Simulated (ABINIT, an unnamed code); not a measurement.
# Excitons of Rb2H6Pt (Fm-3m): kernels and approximations, part 2 of 3

Aim: the absorption spectrum of Rb2H6Pt (Fm-3m) with electron-hole interaction, and what each part of the kernel does.

ABINIT 10.8.3 and the unnamed code; LDA and many-body steps on it, plane waves. Known limits of the many-body steps: not at the basis limit; no spin polarisation; d states lean on the start; no spin-orbit coupling; coarse k mesh; bindings not settled in the k mesh.

So far. Step 4 (Self-energy, 2×2×2 mesh, 96 bands, screening to 98 eV): The gap on the mesh goes from 3.78 eV to 6.06 eV, a correction of +2.27 eV. Step 5 (Excitons): The lowest state lies at 4.778 eV, 1.278 eV under the direct gap.

## (6) Triplet (no exchange term)

Level of this step: Bethe-Salpeter equation on LDA with a scissors shift, plane waves, norm-conserving pseudopotentials (ABINIT).

Contents of run.abi:

```
acell 3*1.0 Angstrom
rprim 
  0.000000000000 4.260795920000 4.260795920000
  4.260795920000 0.000000000000 4.260795920000
  4.260795920000 4.260795920000 0.000000000000
ntypat 3
znucl 37 1 78
natom 9
typat 1 1 2 2 2 2 2 2 3
xred 
  0.750000000000 0.750000000000 0.750000000000
  0.250000000000 0.250000000000 0.250000000000
  0.807305340000 0.807305340000 0.192694660000
  0.192694660000 0.807305340000 0.192694660000
  0.807305340000 0.192694660000 0.192694660000
  0.192694660000 0.192694660000 0.807305340000
  0.807305340000 0.192694660000 0.807305340000
  0.192694660000 0.807305340000 0.807305340000
  0.000000000000 0.000000000000 0.000000000000
pp_dirpath "pseudos"
pseudos "Rb.upf, H.upf, Pt.upf"
ecut 34
ngkpt 2 2 2
nshiftk 1
shiftk 0 0 0
kptopt 1
chksymbreak 0
istwfk *1
occopt 1
irdwfk 1
optdriver 99
bs_calctype 1
mbpt_sciss 2.273 eV
bs_loband 16
nband 25
bs_exchange_term 0
bs_coulomb_term 11
bs_coupling 0
bs_algorithm 1
bs_freq_mesh 0 10 0.1 eV
zcut 0.15 eV
ecuteps 3.6
ecutwfn 17
inclvkb 2
irdscr 1
indata_prefix "in"
outdata_prefix "out"
tmpdata_prefix "tmp"
```

Command:

```
> OMP_NUM_THREADS=1 mpirun -n 4 abinit run.abi > log
```

Numbers of over 12 decimals in the logs are rounded to 6 here.

The log of the run:

```text
.Version 10.8.3 of ABINIT. v10.8.2 released Aug 2026.

 Symmetries : space group Fm -3 m (#225); Bravais cF (face-center cubic)
[... echo of the input left out ...]
== DATASET  1 ==================================================================
-   mpi_nproc: 4, omp_nthreads: 1 (-1 if OMP is not activated)

--- !DatasetInfo
iteration_state: {dtset: 1, }
dimensions: {natom: 9, nkpt: 3, mband: 25, nsppol: 1, nspinor: 1, nspden: 1, mpw: 3498, }
cutoff_energies: {ecut:  17.0, pawecutdg:  -1.0, }
electrons: {nelect:   4.20000000E+01, charge:   0.00000000E+00, occopt:   1.00000000E+00, tsmear:   1.00000000E-02, }

 Exciton: Calculation of dielectric properties by solving the Bethe-Salpeter equation
 in frequency domain and reciprocal space on a transitions basis set.
 Based on a program developed by L. Reining, V. Olevano, F. Sottile,
 S. Albrecht, and G. Onida. Incorporated in ABINIT by M. Giantomassi.

.Using double precision arithmetic ; gwpc =  8

[... cell and pseudopotentials left out ...]
--------------------------------------------------------------------------------

 ==== K-mesh for the wavefunctions ====
 Number of points in the irreducible wedge :     3
[... list of points left out ...]
 Together with 48 symmetry operations and time-reversal symmetry
 yields     8 points in the full Brillouin Zone.

 ==== Q-mesh for the screening function ====
 Number of points in the irreducible wedge :     3
[... list of points left out ...]
 Together with 48 symmetry operations and time-reversal symmetry
 yields     8 points in the full Brillouin Zone.

 vcoul_init : cutoff-mode = AUXILIARY_FUNCTION
 q-points for optical limit:   1
     1)      0.000010    0.000020    0.000030
 setmesh: FFT mesh size selected  =    32x   32x   32
[...]
average of density, n =  0.040214
 r_s =    1.8107
 omega_plasma =   19.3440 [eV]

. Writing resonant excitonic Hamiltonian on file out_BSR; file size=   0.00 [Gb].
 Direct diagonalization of the resonant excitonic Hamiltonian, Matrix size= 192
. Using LAPACK sequential version.
 Excitonic eigenvalues in eV up to n=   32
   4.58853   4.58945   4.64285   4.77821   4.89671   4.89748   5.02967   5.17396
   5.17504   5.28036   5.28130   5.43965   5.43996   5.50943   5.56483   5.68397
   5.68609   5.76262   5.76914   5.92106   5.92197   5.94604   6.09456   6.09554
   6.17454   6.17603   6.23116   6.32430   6.33168   6.33266   6.38674   6.38755

 First excitonic eigenvalue=    4.59 [eV]
 Last  excitonic eigenvalue=   10.53 [eV]

 GW  direct gap       6.06  0.00 [eV]
 EXC direct gap       4.59  0.00 [eV]
 EXC binding energy   1.47  0.00 [eV]

 Excitonic eigenvalues up to the GW energy gap [eV]
  1 (  4.59  0.00)
  2 (  4.59  0.00)
  3 (  4.64  0.00)
[...]
21 (  5.92  0.00)
 22 (  5.95  0.00)

 Macroscopic dielectric function:
 omega [eV] <KS_RPA_nlf>  <GW_RPA_nlf>  <BSE>
   0.0000   2.5462   0.0000   2.0795   0.0000   2.5526   0.0000
   0.1000   2.5468   0.0018   2.0797   0.0006   2.5532   0.0018
   0.2000   2.5485   0.0036   2.0803   0.0011   2.5550   0.0036
[...]
0.8000   2.5851   0.0151   2.0919   0.0047   2.5913   0.0149
   0.9000   2.5958   0.0172   2.0952   0.0053   2.6019   0.0171

 Writing KS-RPA macroscopic dielectric function without local fields to file: out_RPA_NLF_MDF
 Writing GW-RPA macroscopic dielectric function without local fields to file: out_GW_NLF_MDF
 Writing EXC Macroscopic dielectric function to file: out_EXC_MDF

== END DATASET(S) ==============================================================
================================================================================

 -outvars: echo values of variables after computation  --------
           etotal      0.0000000000E+00
            nband          25
             nkpt           3
          spgroup         225
 [... the other variables as echoed above ...]

 Calculation completed.
```

Hardware: 4 MPI ranks of Arm Neoverse V1, shared host.

The lowest triplet lies at 4.589 eV; without spin-orbit coupling triplets are dark, so no spectrum is read.

## (7) Beyond Tamm-Dancoff

Changes to run.abi since step 6:

```diff
@@ -35,5 +35,5 @@
 nband 25
-bs_exchange_term 0
+bs_exchange_term 1
 bs_coulomb_term 11
-bs_coupling 0
+bs_coupling 1
 bs_algorithm 1
```

The log of the run:

```text
.Version 10.8.3 of ABINIT. v10.8.2 released Aug 2026.

 Symmetries : space group Fm -3 m (#225); Bravais cF (face-center cubic)
[... echo of the input left out ...]
== DATASET  1 ==================================================================
-   mpi_nproc: 4, omp_nthreads: 1 (-1 if OMP is not activated)

--- !DatasetInfo
iteration_state: {dtset: 1, }
dimensions: {natom: 9, nkpt: 3, mband: 25, nsppol: 1, nspinor: 1, nspden: 1, mpw: 3498, }
cutoff_energies: {ecut:  17.0, pawecutdg:  -1.0, }
electrons: {nelect:   4.20000000E+01, charge:   0.00000000E+00, occopt:   1.00000000E+00, tsmear:   1.00000000E-02, }

 Exciton: Calculation of dielectric properties by solving the Bethe-Salpeter equation
 in frequency domain and reciprocal space on a transitions basis set.
 Based on a program developed by L. Reining, V. Olevano, F. Sottile,
 S. Albrecht, and G. Onida. Incorporated in ABINIT by M. Giantomassi.

.Using double precision arithmetic ; gwpc =  8

[... cell and pseudopotentials left out ...]
--------------------------------------------------------------------------------

 ==== K-mesh for the wavefunctions ====
 Number of points in the irreducible wedge :     3
[... list of points left out ...]
 Together with 48 symmetry operations and time-reversal symmetry
 yields     8 points in the full Brillouin Zone.

 ==== Q-mesh for the screening function ====
 Number of points in the irreducible wedge :     3
[... list of points left out ...]
 Together with 48 symmetry operations and time-reversal symmetry
 yields     8 points in the full Brillouin Zone.

 vcoul_init : cutoff-mode = AUXILIARY_FUNCTION
 q-points for optical limit:   1
     1)      0.000010    0.000020    0.000030
 setmesh: FFT mesh size selected  =    32x   32x   32
[...]
q = (  0.000000  0.000000  1.479718) [r.l.u.]
 q = (  0.000000  1.281474  1.281474) [r.l.u.]
 q = (  1.281474  0.000000  1.281474) [r.l.u.]
 q = (  1.281474  1.281474  0.000000) [r.l.u.]
 Number of electrons calculated from density =   41.9835; Expected =   42.0000
 average of density, n =  0.040214
 r_s =    1.8107
 omega_plasma =   19.3440 [eV]

. Writing resonant excitonic Hamiltonian on file out_BSR; file size=   0.00 [Gb].
. Writing coupling excitonic Hamiltonian on file out_BSC; file size=   0.00 [Gb].
. Direct diagonalization of the full excitonic Hamiltonian, Matrix size= 384
. Using LAPACK sequential version to solve FHv = ev with H positive definite.
 First excitonic eigenvalue:    4.78 [eV].
 Last  excitonic eigenvalue:   10.55 [eV].

 GW  direct gap       6.06  0.00 [eV]
 EXC direct gap       4.78  0.00 [eV]
 EXC binding energy   1.27  0.00 [eV]

 Excitonic eigenvalues up to the GW energy gap [eV]
193 (  4.78  0.00)
194 (  4.85  0.00)
195 (  4.85  0.00)
[...]
212 (  5.98  0.00)
213 (  5.99  0.00)

 Macroscopic dielectric function:
 omega [eV] <KS_RPA_nlf>  <GW_RPA_nlf>  <BSE>
   0.0000   2.5462   0.0000   2.0795   0.0000   2.1268   0.0000
   0.1000   2.5468   0.0018   2.0797   0.0006   2.1271   0.0009
   0.2000   2.5485   0.0036   2.0803   0.0011   2.1279   0.0018
[...]
0.8000   2.5851   0.0151   2.0919   0.0047   2.1458   0.0073
   0.9000   2.5958   0.0172   2.0952   0.0053   2.1509   0.0083

 Writing KS-RPA macroscopic dielectric function without local fields to file: out_RPA_NLF_MDF
 Writing GW-RPA macroscopic dielectric function without local fields to file: out_GW_NLF_MDF
 Writing EXC Macroscopic dielectric function to file: out_EXC_MDF

== END DATASET(S) ==============================================================
================================================================================

 -outvars: echo values of variables after computation  --------
           etotal      0.0000000000E+00
            nband          25
             nkpt           3
          spgroup         225
 [... the other variables as echoed above ...]

 Calculation completed.
```

This step gave:

```
direct gap of the transition levels              : 6.056 eV
transitions in the window                        : 192
lowest state                                     : 4.78 eV
binding of the lowest state below the direct gap : 1.276 eV
Coulomb term of one mesh cell                    : 1.358 eV
```

The binding is 0.94 times the screened Coulomb term of one mesh cell (1.36 eV), so it is not shown settled.

The lowest state lies at 4.780 eV, 1.276 eV under the direct gap.

## (8) Dielectric constant by perturbation theory

This step: unnamed code; DFT, LDA, linear response to an electric field, plane waves, PAW.

ε∞ sets how strongly the crystal screens. Perturbation theory gives it with local fields and without a sum over empty bands.

Contents of input.yaml:

```yaml
crystal:
  lattice:
    - [0.0, 4.26079592, 4.26079592]
    - [4.26079592, 0.0, 4.26079592]
    - [4.26079592, 4.26079592, 0.0]
  atoms:
    - { symbol: Rb, position: [0.75, 0.75, 0.75] }
    - { symbol: Rb, position: [0.25, 0.25, 0.25] }
    - { symbol: H, position: [0.80730534, 0.80730534, 0.19269466] }
    - { symbol: H, position: [0.19269466, 0.80730534, 0.19269466] }
    - { symbol: H, position: [0.80730534, 0.19269466, 0.19269466] }
    - { symbol: H, position: [0.19269466, 0.19269466, 0.80730534] }
    - { symbol: H, position: [0.80730534, 0.19269466, 0.80730534] }
    - { symbol: H, position: [0.19269466, 0.80730534, 0.80730534] }
    - { symbol: Pt, position: [0.0, 0.0, 0.0] }
kpoints:
  mp_grid: { grid: [4, 4, 4] }
hamiltonian:
  xc: lda
scf:
  occupations: { method: fixed }
dielectric: {}
```

Command:

```
> dft run input.yaml --threads 4 --pin off --max-ram 7372MiB --backend cpu --events-out ev --progress --plain --runs-dir out
```

The log of the run:

```text
Engine: dft, aarch64-unknown-linux-gnu
Pseudopotentials: kind: paw
Pseudopotential: Rb, paw, valence charge 9, recommended cutoff 420 eV (normal), Rb.paw
Pseudopotential: H, paw, valence charge 1, recommended cutoff 420 eV (normal), H.paw
Pseudopotential: Pt, paw, valence charge 18, recommended cutoff 420 eV (normal), Pt.paw
Functional definition: SPW92
  exchange = slater_x
  correlation = pw_c
[...]
site 5:
[...]
site 6:
[...]
site 7:
[...]
-0.00000    0.00000    0.08453
    site 8:
        -0.64826   -0.00000   -0.00000
         0.00000   -0.64826    0.00000
         0.00000   -0.00000   -0.64826
  Z* charge neutrality: 2.492e-4 e pre-enforcement
  solved inside a basis spanned on kpoints, on 4×4×4 k-points, its susceptibility summed on 8×8×8: ε∞ is read to err by 6.7e-3, Z* by 1.9e-2 e (field_mesh: kpoints solves on kpoints); Z* is corrected for what the basis lacks
[key lines of the parts left out:]
SCF converged after 9 iterations
Free energy (F): -18684.036735 eV
Fermi energy:    1.507950 eV
```

Run time: 21 s. Hardware: 4 threads; peak memory 0.63 GiB; 74 s of CPU time.

The field response gives a mean ε∞ of 2.81, which the model screening below takes as its input.

## (9) Model screening

This step: ABINIT 10.8.3; Bethe-Salpeter equation on LDA with a scissors shift, plane waves, norm-conserving pseudopotentials.

Changes to run.abi since step 7:

```diff
@@ -33,9 +33,9 @@
 mbpt_sciss 2.273 eV
-bs_loband 16
-nband 25
+bs_loband 13
+nband 30
 bs_exchange_term 1
-bs_coulomb_term 11
-bs_coupling 1
-bs_algorithm 1
-bs_freq_mesh 0 10 0.1 eV
+bs_coulomb_term 21
+bs_coupling 0
+bs_algorithm 2
+bs_freq_mesh 0 12 0.1 eV
 zcut 0.15 eV
@@ -44,3 +44,6 @@
 inclvkb 2
-irdscr 1
+mdf_epsinf 2.81
+irdden 1
+bs_haydock_niter 300
+bs_haydock_tol -0.02 0
 indata_prefix "in"
```

Command:

```
> OMP_NUM_THREADS=1 mpirun -n 4 abinit run.abi > log
```

The log of the run:

```text
.Version 10.8.3 of ABINIT. v10.8.2 released Aug 2026.

 Symmetries : space group Fm -3 m (#225); Bravais cF (face-center cubic)
[... echo of the input left out ...]
== DATASET  1 ==================================================================
-   mpi_nproc: 4, omp_nthreads: 1 (-1 if OMP is not activated)

--- !DatasetInfo
iteration_state: {dtset: 1, }
dimensions: {natom: 9, nkpt: 3, mband: 30, nsppol: 1, nspinor: 1, nspden: 1, mpw: 3498, }
cutoff_energies: {ecut:  17.0, pawecutdg:  -1.0, }
[...]
0.1000   2.8454   0.0019   2.3190   0.0006   2.4953   0.0010
   0.2000   2.8473   0.0038   2.3196   0.0013   2.4963   0.0019
[...]
0.8000   2.8860   0.0160   2.3323   0.0051   2.5160   0.0080
   0.9000   2.8974   0.0182   2.3360   0.0058   2.5217   0.0091

== END DATASET(S) ==============================================================
================================================================================

 -outvars: echo values of variables after computation  --------
           etotal      0.0000000000E+00
            nband          30
             nkpt           3
          spgroup         225
 [... the other variables as echoed above ...]

 Calculation completed.
```

Hardware: 4 MPI ranks.

Numbers from this step:

* direct gap of the transition levels: 6.056 eV
* transitions in the window: 648
* Coulomb term of one mesh cell: 1.357 eV

The ε₂ has structure finer than the step of the table below, so its rows give means over 0.5 eV, whole bins alone (the curve runs from 0 to 11.9 eV). Peaks (eV: height): BSE 5.00: 2.91, 6.00: 4.42, 6.60: 6.07, 7.20: 5.89, 8.40: 3.00, 9.60: 3.28; no electron-hole interaction 6.10: 2.87, 6.80: 3.63, 7.60: 6.73, 8.50: 6.62, 9.20: 3.36, 10.60: 3.31; Kohn-Sham, no shift 3.80: 3.04, 4.50: 3.58, 5.40: 7.17, 6.20: 6.72, 6.90: 3.49, 8.40: 3.31.

Mean over the three Cartesian directions of q; broadening 0.15 eV; transition window only. Limits: finite bands, cutoff and mesh; no spin polarisation; d states lean on the start; no spin-orbit coupling; coarse k mesh; exciton not shown settled in the k mesh. The ε₂ by photon energy; means over each step:

```
photon energy (eV)      BSE  no electron-hole interaction  Kohn-Sham, no shift
               0.5  0.00495                       0.00318              0.00972
               1.0   0.0103                       0.00651               0.0208
               1.5   0.0165                        0.0102               0.0352
               2.0   0.0244                        0.0147               0.0569
               2.5   0.0353                        0.0201               0.0969
               3.0   0.0520                        0.0272                0.205
               3.5   0.0817                        0.0372                 1.10
               4.0    0.152                        0.0525                 1.72
               4.5    0.516                        0.0790                 2.67
               5.0     2.00                         0.137                 3.14
               5.5     1.77                         0.366                 4.85
               6.0     3.47                          1.92                 5.51
               6.5     4.02                          1.67                 2.95
               7.0     4.39                          3.06                 2.28
               7.5     3.19                          4.48                0.701
               8.0     1.49                          4.21                 1.02
               8.5     2.22                          5.29                 2.50
               9.0     1.05                          2.43                 1.90
               9.5     2.84                          1.34                0.739
              10.0     2.08                         0.606                0.272
              10.5     1.05                          2.08                0.327
              11.0    0.358                          2.05                0.242
              11.5    0.300                          1.51                0.761
```

## (10) Empty states on the mesh, 4×4×4 mesh, 42 bands

This step: DFT, LDA, plane waves, norm-conserving pseudopotentials.

Changes to run.abi since step 9:

```diff
@@ -22,28 +22,15 @@
 ecut 34
-ngkpt 2 2 2
+ngkpt 4 4 4
 nshiftk 1
-shiftk 0 0 0
-kptopt 1
+shiftk 0.11 0.21 0.31
+kptopt 3
 chksymbreak 0
+iscf -2
+irdden 1
 istwfk *1
-occopt 1
-irdwfk 1
-optdriver 99
-bs_calctype 1
-mbpt_sciss 2.273 eV
-bs_loband 13
-nband 30
-bs_exchange_term 1
-bs_coulomb_term 21
-bs_coupling 0
-bs_algorithm 2
-bs_freq_mesh 0 12 0.1 eV
-zcut 0.15 eV
-ecuteps 3.6
-ecutwfn 17
-inclvkb 2
-mdf_epsinf 2.81
-irdden 1
-bs_haydock_niter 300
-bs_haydock_tol -0.02 0
+nband 42
+nbdbuf 4
+tolwfr 1e-09
+nstep 60
+prtvol 0
 indata_prefix "in"
```

The log of the run:

```text
.Version 10.8.3 of ABINIT. v10.8.2 released Aug 2026.

 Symmetries : space group Fm -3 m (#225); Bravais cF (face-center cubic)
[... echo of the input left out ...]
== DATASET  1 ==================================================================
-   mpi_nproc: 4, omp_nthreads: 1 (-1 if OMP is not activated)

--- !DatasetInfo
iteration_state: {dtset: 1, }
dimensions: {natom: 9, nkpt: 64, mband: 42, nsppol: 1, nspinor: 1, nspden: 1, mpw: 9905, }
cutoff_energies: {ecut:  34.0, pawecutdg:  -1.0, }
[...]
0.27579    0.27958    0.28207    0.28581    0.29090    0.29210    0.32832    0.33308
   0.35536    0.35595    0.35747    0.36974    0.37307    0.37491    0.38528    0.39485
   0.40997    0.41313
 prteigrs : prtvol=0 or 1, do not print more k-points.

== END DATASET(S) ==============================================================
================================================================================

 -outvars: echo values of variables after computation  --------
            nband          42
             nkpt          64
          spgroup         225
 [... the other variables as echoed above ...]

 Calculation completed.
```

Numbers from this step:

```yaml
gap: 3.817 eV
k_of_the_valence_top: -0.4725, -0.4475, 0.0775
k_of_the_conduction_bottom: -0.4725, -0.4475, 0.0775
least_direct_gap: 3.817 eV
k_points_computed: 64
lowest_point_of_the_top_converged_band_above_the_valence_top: 11.18 eV
```

On this mesh the gap is 3.817 eV.

## (11) Denser, shifted k mesh (4×4×4)

This step: Bethe-Salpeter equation on LDA with a scissors shift, plane waves, norm-conserving pseudopotentials.

Changes to run.abi since step 10:

```diff
@@ -27,10 +27,23 @@
 chksymbreak 0
-iscf -2
+istwfk *1
+occopt 1
+irdwfk 1
+optdriver 99
+bs_calctype 1
+mbpt_sciss 2.273 eV
+bs_loband 13
+nband 30
+bs_exchange_term 1
+bs_coulomb_term 21
+bs_coupling 0
+bs_algorithm 2
+bs_freq_mesh 0 12 0.1 eV
+zcut 0.15 eV
+ecuteps 3
+ecutwfn 17
+inclvkb 2
+mdf_epsinf 2.81
 irdden 1
-istwfk *1
-nband 42
-nbdbuf 4
-tolwfr 1e-09
-nstep 60
-prtvol 0
+bs_haydock_niter 300
+bs_haydock_tol -0.02 0
 indata_prefix "in"
```

The log of the run:

```text
.Version 10.8.3 of ABINIT. v10.8.2 released Aug 2026.

 Symmetries : space group Fm -3 m (#225); Bravais cF (face-center cubic)
[... echo of the input left out ...]
== DATASET  1 ==================================================================
-   mpi_nproc: 4, omp_nthreads: 1 (-1 if OMP is not activated)

--- !DatasetInfo
iteration_state: {dtset: 1, }
dimensions: {natom: 9, nkpt: 64, mband: 30, nsppol: 1, nspinor: 1, nspden: 1, mpw: 3522, }
cutoff_energies: {ecut:  17.0, pawecutdg:  -1.0, }
[...]
0.1000   2.6491   0.0015   2.1938   0.0005   2.3763   0.0009
   0.2000   2.6506   0.0030   2.1944   0.0011   2.3772   0.0017
[...]
0.8000   2.6815   0.0127   2.2051   0.0044   2.3947   0.0071
   0.9000   2.6906   0.0145   2.2082   0.0049   2.3997   0.0081

== END DATASET(S) ==============================================================
================================================================================

 -outvars: echo values of variables after computation  --------
           etotal      0.0000000000E+00
            nband          30
             nkpt          64
          spgroup         225
 [... the other variables as echoed above ...]

 Calculation completed.
```

Numbers from this step:

```yaml
direct_gap_of_the_transition_levels: 6.090 eV
transitions_in_the_window: 5184
coulomb_term_of_one_mesh_cell: 0.6783 eV
```

(Part 2 of 3 ends here.)

[Paths, hosts, dates, memory and timing lines, banners, echoed tables and standing remarks are left out of the program output.]

[Logs are printed without paths, hosts, clocks, repeated set-up lines and the standing remarks that a program may print on its own settings, such as how far it seeks lower states.]

[Runs of the session that timed out or met a known fault of the program may be left out.]

[Hosts, paths, dates, database ids (printed as entryN), source tags and the programs' standing remarks are cut or masked in the printed files.]

[G0W0 gaps are taken among the corrected bands and points alone; a level outside them can change the order at an edge.]

[Where the unnamed code stands beside ABINIT at settings called matched, ABINIT's density can come from a denser mesh and the files from another edition; pairs whose starting gaps differed by over 0.03 eV were left out, so agreement reads better than it is.]
